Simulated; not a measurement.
The compound is CuCl (R3m).

```xyz
2
Lattice="-2.6743 -2.6743 -0.1131 -2.5999 0.1114 -2.7468 0.1114 -2.5999 -2.7468" Properties=species:S:1:pos:R:3 pbc="T T T"
Cu   -5.0972   -5.0972   -5.5355
Cl   -1.2685   -1.2685   -1.3776
```

The cell and positions are those that the Materials Project relaxed with its own functionals (PBE, PBE+U or r2SCAN), kept fixed. This is not the form that CuCl usually takes at ambient conditions. The program's search for lower electronic states was switched off, so nothing shows that the state found is the lowest. PAW set soft_2, made with PBE.

A constrained-RPA run (non-magnetic LDA; Cu d, bands v5 to v1, 6×6×6 mesh, medium accuracy) builds 5 functions on bands 1.9 eV wide, with 10.0 electrons in the window. The bare on-site interaction is 23.8 eV and the bare J 0.80 eV.

What U and J survive the screening?

On the Cu d shell, U = 5.67 eV (24 % of the bare value), U′ = 4.39 eV, J = 0.65 eV.

The parent state is non-magnetic and the interaction static (zero frequency); U depends on the window and the orbitals, so it belongs to this model alone.

Run time: 10 min on 4 threads of Intel Xeon Platinum 8488C (Sapphire Rapids), shared host (SCF and constrained RPA, LDA, CuCl, 2 atoms, k-mesh 8×8×8, cutoff 420 eV, screening k-mesh 6×6×6).

[Paths, hosts, dates, memory and timing lines, banners, echoed tables and standing remarks are left out of the program output.]

[Logs are printed without paths, hosts, clocks, repeated set-up lines and the standing remarks that a program may print on its own settings, such as how far it seeks lower states.]

[Runs of the session that timed out or met a known fault of the program may be left out.]

[Hosts, paths, dates, database ids (printed as entryN), source tags and the programs' standing remarks are cut or masked in the printed files.]
